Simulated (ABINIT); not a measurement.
# Au (Gold): phonons and their coupling to the electrons, part 4 of 5

Wanted: the coupling constant λ of Au (Gold) at ambient pressure.

ABINIT 10.8.3; DFT PBEsol, scalar-relativistic, plane waves, PseudoDojo norm-conserving pseudopotentials.

So far. Step 7 (Dispersion): All branches are real along the path. Step 8 (Density of states): At 300 K the heat capacity has reached 98 % of the Dulong-Petit value. The relaxed cell has a = 4.080 Å (conventional setting).

The database entry behind the starting cell differs from later determinations by our own check (0.1 to 0.3 % short, probably kX units), so it need not match the best structure at ambient conditions.

## Step 10: Electron-phonon sums

The double-delta sum over the Fermi surface is done by tetrahedra, which need no width.

File eph.abi:

```
# electron-phonon driver
optdriver 7
eph_task 1
getwfk_filepath "nscfo_WFK"
getddb_filepath "all_DDB"
getdvdb_filepath "all_DVDB"
ddb_ngqpt 4 4 4
eph_intmeth 2
eph_fsewin 0.15
symdynmat 0
dipdip 0
dipquad 0
quadquad 0
ph_ngqpt 12 12 12
ph_nqshift 1
ph_qshift 0.0 0.0 0.0
ph_intmeth 1
ph_smear 3.0 meV
ph_ndivsm 8
ph_nqpath 3
ph_qpath 
    0.0 0.0 0.0
    0.5 0.0 0.5
    0.625 0.25 0.625
prtphdos 0

# basis, mesh and filling
ecut 32.0
ngkpt 24 24 24
nshiftk 1
shiftk 0.0 0.0 0.0
istwfk *1
occopt 7
tsmear 0.01
nband 16
nstep 100
diemac 1000000.0
prtebands 0
prtgsr 0

# cell and atoms
acell 5.452298281 5.452298281 5.452298281
rprim 
    0.0 0.7071067812 0.7071067812
    0.7071067812 0.0 0.7071067812
    0.7071067812 0.7071067812 0.0
ntypat 1
znucl 79
natom 1
typat 1
xred 
    0.0 0.0 0.0
pp_dirpath "./pseudo"
pseudos "Au.upf"
```

Started as:

```sh
> mrgdv merge all_DVDB dfpt_gammao_POT1 dfpt_qo_DS1_POT1 dfpt_qo_DS1_POT2 dfpt_qo_DS2_POT1 dfpt_qo_DS2_POT2 dfpt_qo_DS3_POT1 dfpt_qo_DS4_POT1 dfpt_qo_DS4_POT2 dfpt_qo_DS4_POT3 dfpt_qo_DS5_POT1 dfpt_qo_DS5_POT3 dfpt_qo_DS6_POT1 dfpt_qo_DS7_POT1 dfpt_qo_DS7_POT2
> OMP_NUM_THREADS=1 mpirun -n 8 abinit eph.abi > eph.log
```

eph.abo, the main output file:

```text
[banners, grids, parts of the stress and lines that vanish by symmetry left out]
- input  file    -> eph.abi
- output file    -> eph.abo
- root for input  files -> ephi
- root for output files -> epho

 Symmetries : space group Fm -3 m (#225); Bravais cF (face-center cubic)
================================================================================
 Values of the parameters that define the memory need of the present run
     intxc =       0    ionmov =       0      iscf =       7    lmnmax =       7
     lnmax =       7     mgfft =      30  mpssoang =       4    mqgrid =    3001
     natom =       1  nloc_mem =       1    nspden =       1   nspinor =       1
    nsppol =       1      nsym =      48    n1xccc =    2501    ntypat =       1
    occopt =       7   xclevel =       2
-    mband =          16        mffmem =           1         mkmem =          52
       mpw =        1006          nfft =       27000          nkpt =         413
================================================================================
================================================================================

--------------------------------------------------------------------------------
------------- Echo of variables that govern the present computation ------------
--------------------------------------------------------------------------------
-
- outvars: echo of selected default values
-   iomode0 =  0 , fftalg0 =312 , wfoptalg0 =  0
-
- outvars: echo of global parameters not present in the input file
-  max_nthreads =    1
-
 -outvars: echo values of preprocessed input variables --------
            acell      5.4522982810E+00  5.4522982810E+00  5.4522982810E+00 Bohr
              amu      1.96966540E+02
        ddb_ngqpt        4    4    4
           dipdip           0
          dipquad           0
             ecut      3.20000000E+01 Hartree
       eph_fsewin      1.50000000E-01 Hartree
-          fftalg         312
           istwfk        1    0    0    0    0    0    0    0    0    0
                         0    0    1    0    0    0    0    0    0    0
                         0    0    0    0    0    0    0    0    0    0
                         0    0    0    0    0    0    0    0    0    0
                         0    0    0    0    0    0    0    0    0    0
                       outvar_i_n : Printing only first  50 k-points.
              ixc     -116133
              kpt      0.00000000E+00  0.00000000E+00  0.00000000E+00
                       4.16666667E-02  0.00000000E+00  0.00000000E+00
                       8.33333333E-02  0.00000000E+00  0.00000000E+00
                       1.25000000E-01  0.00000000E+00  0.00000000E+00
                       [...]
                       outvar_i_n : Printing only first  50 k-points.
         kptrlatt       24    0    0      0   24    0      0    0   24
          kptrlen      1.30855159E+02
P           mkmem          52
            natom           1
            nband          16
            ngfft          30      30      30
             nkpt         413
            nstep         100
             nsym          48
           ntypat           1
              occ      2.000000  2.000000  2.000000  2.000000  2.000000  2.000000
                       2.000000  2.000000  2.000000  1.000000  0.000000  0.000000
                       0.000000  0.000000  0.000000  0.000000
                       2.000000  2.000000  2.000000  2.000000  2.000000  2.000000
                       [...]
                       prtocc : prtvol=0, do not print more k-points.
           occopt           7
        optdriver           7
       ph_intmeth        1
        ph_ndivsm           8
         ph_ngqpt       12   12   12
        ph_nqpath           3
         ph_smear      1.10247967E-04 Hartree
        prtebands           0
           prtgsr           0
         prtphdos           0
         quadquad           0
            rprim      0.0000000000E+00  7.0710678120E-01  7.0710678120E-01
                       7.0710678120E-01  0.0000000000E+00  7.0710678120E-01
                       7.0710678120E-01  7.0710678120E-01  0.0000000000E+00
          spgroup         225
        symdynmat        0
           symrel      1  0  0   0  1  0   0  0  1      -1  0  0   0 -1  0   0  0 -1
                       0 -1  1   0 -1  0   1 -1  0       0  1 -1   0  1  0  -1  1  0
                      -1  0  0  -1  0  1  -1  1  0       1  0  0   1  0 -1   1 -1  0
                       0  1 -1   1  0 -1   0  0 -1       0 -1  1  -1  0  1   0  0  1
                       [...]
            typat      1
              wtk        0.00007    0.00058    0.00058    0.00058    0.00058    0.00058
                         0.00058    0.00058    0.00058    0.00058    0.00058    0.00058
                         0.00029    0.00043    0.00174    0.00174    0.00174    0.00174
                         0.00174    0.00174    0.00174    0.00174    0.00174    0.00174
                       [...]
                       outvars : Printing only first  50 k-points.
            znucl       79.00000

================================================================================

 chkinp: Checking input parameters for consistency.

================================================================================
== DATASET  1 ==================================================================
-   mpi_nproc: 8, omp_nthreads: 1 (-1 if OMP is not activated)

--- !DatasetInfo
iteration_state: {dtset: 1, }
dimensions: {natom: 1, nkpt: 413, mband: 16, nsppol: 1, nspinor: 1, nspden: 1, mpw: 1006, }
cutoff_energies: {ecut:  32.0, pawecutdg:  -1.0, }
electrons: {nelect:   1.90000000E+01, charge:   0.00000000E+00, occopt:   7.00000000E+00, tsmear:   1.00000000E-02, }
meta: {optdriver: 7, eph_task: 1, }
...

 mkfilename: getwfk from: nscfo_WFK

 mkfilename: getddb from: all_DDB

 mkfilename: getdvdb from: all_DVDB

- Reading GS states from WFK file: nscfo_WFK
- Reading DDB from file: all_DDB
- Reading DVDB from file: all_DVDB

  ==== Info on the Cryst% object ====
 Real(R)+Recip(G) space primitive vectors, cartesian coordinates (Bohr,Bohr^-1):
 R(1)=  0.0000000  3.8553571  3.8553571  G(1)= -0.1296897  0.1296897  0.1296897
 R(2)=  3.8553571  0.0000000  3.8553571  G(2)=  0.1296897 -0.1296897  0.1296897
 R(3)=  3.8553571  3.8553571  0.0000000  G(3)=  0.1296897  0.1296897 -0.1296897
 Unit cell volume ucvol=  1.1461035E+02 bohr^3
 Angles (23,13,12)=  6.00000000E+01  6.00000000E+01  6.00000000E+01 degrees
 Time-reversal symmetry is present
 Reduced atomic positions [iatom, xred, symbol]:
    1)    0.0000000  0.0000000  0.0000000  Au

 DDB file with 8 blocks has been read.
- Cannot find dielectric tensor and Born effective charges in DDB file: all_DDB
 Values initialized with zeros.
- Cannot find quadrupole tensor in DDB file: all_DDB
 Values initialized with zeros.
       Homogeneous q point set in the B.Z.
 Grid q points  :       64
  1)   0.00000000E+00  0.00000000E+00  0.00000000E+00
  2)   2.50000000E-01  0.00000000E+00  0.00000000E+00
  3)   5.00000000E-01  0.00000000E+00  0.00000000E+00
  4)  -2.50000000E-01  0.00000000E+00  0.00000000E+00
  5)   0.00000000E+00  2.50000000E-01  0.00000000E+00
  6)   2.50000000E-01  2.50000000E-01  0.00000000E+00
  7)   5.00000000E-01  2.50000000E-01  0.00000000E+00
  8)  -2.50000000E-01  2.50000000E-01  0.00000000E+00
  9)   0.00000000E+00  5.00000000E-01  0.00000000E+00
 10)   2.50000000E-01  5.00000000E-01  0.00000000E+00
 11)   5.00000000E-01  5.00000000E-01  0.00000000E+00
 12)  -2.50000000E-01  5.00000000E-01  0.00000000E+00
 13)   0.00000000E+00 -2.50000000E-01  0.00000000E+00
 14)   2.50000000E-01 -2.50000000E-01  0.00000000E+00
[...]
58)   2.50000000E-01  5.00000000E-01 -2.50000000E-01
 59)   5.00000000E-01  5.00000000E-01 -2.50000000E-01
 60)  -2.50000000E-01  5.00000000E-01 -2.50000000E-01
 61)   0.00000000E+00 -2.50000000E-01 -2.50000000E-01
 62)   2.50000000E-01 -2.50000000E-01 -2.50000000E-01
 63)   5.00000000E-01 -2.50000000E-01 -2.50000000E-01
 64)  -2.50000000E-01 -2.50000000E-01 -2.50000000E-01

 The interatomic forces have been obtained

--- Pseudopotential description ------------------------------------------------
- pspini: atom type   1  psp file is ./pseudo/Au.upf

   6.12166457E+02                                ecore*ucvol(ha*bohr**3)
--------------------------------------------------------------------------------

 Linear tetrahedron method.
 Mesh step:  10.0 (meV) with npts: 14715
 From emin: ***** to emax:  45.1 (eV)
 Number of k-points in the IBZ: 413
 Fermi level:   1.29768720E+01 (eV)
 Total electron DOS at Fermi level in states/eV:   2.85408623E-01
 Total number of electrons at eF:   19.0

- Writing electron DOS to file: epho_EDOS

 ==== Fermi surface info ====
 FS integration done with tetrahedron method
 Total number of k-points in the full mesh: 13824
 For spin: 1
    Number of BZ k-points close to the Fermi surface: 13824 [100.0 %]
    Maximum number of bands crossing the Fermi level: 5
    min band: 7
    Max band: 11

 q-point =    0.000000E+00    0.000000E+00    0.000000E+00
 Mode number    Frequency (Ha)  Linewidth (Ha)  Lambda(q,n)
    1        0.000000E+00    0.000000E+00    0.000000E+00
    2        0.000000E+00    0.000000E+00    0.000000E+00
    3        0.000000E+00    0.000000E+00    0.000000E+00

 q-point =    2.500000E-01    0.000000E+00    0.000000E+00
 Mode number    Frequency (Ha)  Linewidth (Ha)  Lambda(q,n)
    1        1.717570E-04    3.577536E-08    4.970353E-02
    2        1.717570E-04    3.577539E-08    4.970358E-02
    3        4.802562E-04    1.868305E-07    3.319970E-02

 q-point =    5.000000E-01    0.000000E+00    0.000000E+00
 Mode number    Frequency (Ha)  Linewidth (Ha)  Lambda(q,n)
    1        2.725878E-04    7.613236E-08    4.199416E-02
    2        2.725878E-04    7.613240E-08    4.199418E-02
    3        7.017500E-04    2.753978E-07    2.292070E-02

 q-point =    2.500000E-01    2.500000E-01    0.000000E+00
 Mode number    Frequency (Ha)  Linewidth (Ha)  Lambda(q,n)
    1        2.542157E-04    5.519271E-08    3.500334E-02
    2        2.542157E-04    5.519271E-08    3.500334E-02
    3        5.013648E-04    6.272222E-07    1.022695E-01

 q-point =    5.000000E-01    2.500000E-01    0.000000E+00
 Mode number    Frequency (Ha)  Linewidth (Ha)  Lambda(q,n)
    1        3.221328E-04    2.574422E-07    1.016816E-01
[...]
q-point =   -2.500000E-01    2.500000E-01    0.000000E+00
 Mode number    Frequency (Ha)  Linewidth (Ha)  Lambda(q,n)
[...]
3        5.861291E-04    3.637496E-07    4.339587E-02

 q-point =    5.000000E-01    5.000000E-01    0.000000E+00
 Mode number    Frequency (Ha)  Linewidth (Ha)  Lambda(q,n)
    1        3.921033E-04    9.643452E-08    2.570774E-02
    2        3.921033E-04    9.643452E-08    2.570774E-02
    3        6.806173E-04    3.732439E-07    3.302319E-02

 q-point =   -2.500000E-01    5.000000E-01    2.500000E-01
 Mode number    Frequency (Ha)  Linewidth (Ha)  Lambda(q,n)
    1        3.825108E-04    4.406101E-07    1.234239E-01
    2        5.368579E-04    3.574628E-07    5.083286E-02
    3        5.368579E-04    3.574628E-07    5.083285E-02

 lambda=   0.1617

== END DATASET(S) ==============================================================
================================================================================

 -outvars: echo values of variables after computation
            acell      5.4522982810E+00  5.4522982810E+00  5.4522982810E+00 Bohr
           etotal      0.0000000000E+00
            fcart      0.0000000000E+00  0.0000000000E+00  0.0000000000E+00
           strten      0.0000000000E+00  0.0000000000E+00  0.0000000000E+00
================================================================================
```

Run time: 39 s. Hardware: 8 MPI ranks of Arm Neoverse V1, shared host.

This step gave:

```
electron-phonon coupling constant                   : 0.1617
density of states at the Fermi level                : 0.2854 states/eV/cell
logarithmic mean frequency weighted by the coupling : 118.2 K
```

Couplings of single modes at the solved wavevectors; frequencies and widths converted from Hartree. Mode couplings:

```
 q (fractions)  mode  frequency (cm⁻¹)   lambda  linewidth (GHz)
      0.25 0 0     1              37.7   0.0497             0.24
      0.25 0 0     2              37.7   0.0497             0.24
      0.25 0 0     3             105.4   0.0332             1.23
       0.5 0 0     1              59.8    0.042              0.5
       0.5 0 0     2              59.8    0.042              0.5
       0.5 0 0     3               154   0.0229             1.81
   0.25 0.25 0     1              55.8    0.035             0.36
   0.25 0.25 0     2              55.8    0.035             0.36
   0.25 0.25 0     3               110   0.1023             4.13
    0.5 0.25 0     1              70.7   0.1017             1.69
    0.5 0.25 0     2                87   0.0807             2.04
    0.5 0.25 0     3               138   0.0202             1.28
  -0.25 0.25 0     1              55.3  5.00e-4                0
  -0.25 0.25 0     2                88   0.0697              1.8
  -0.25 0.25 0     3             128.6   0.0434             2.39
     0.5 0.5 0     1              86.1   0.0257             0.63
     0.5 0.5 0     2              86.1   0.0257             0.63
     0.5 0.5 0     3             149.4    0.033             2.46
-0.25 0.5 0.25     1                84   0.1234              2.9
-0.25 0.5 0.25     2             117.8   0.0508             2.35
-0.25 0.5 0.25     3             117.8   0.0508             2.35
```

ω_log is not in the output file: it is worked out here from the mode couplings with the weights of the stars. The run also writes an interpolated α²F; it is smeared by 3 meV, which distorts soft spectra, and is not used here.

λ sums to 0.16 on the q mesh, where the acoustic modes at Γ count as zero; the strongest single coupling, 0.12, is that of mode 1 at q = (-0.25 0.5 0.25) (the Gaussian sums give totals of 0.19 and 0.18).

(Part 4 of 5 ends here.)

[Host names and launcher messages were left out of these logs when they were recorded.]

[Logs are printed without paths, hosts, clocks, repeated set-up lines and the standing remarks that a program may print on its own settings, such as how far it seeks lower states.]

[Hosts, paths, dates, database ids (printed as entryN), source tags and the programs' standing remarks are cut or masked in the printed files.]
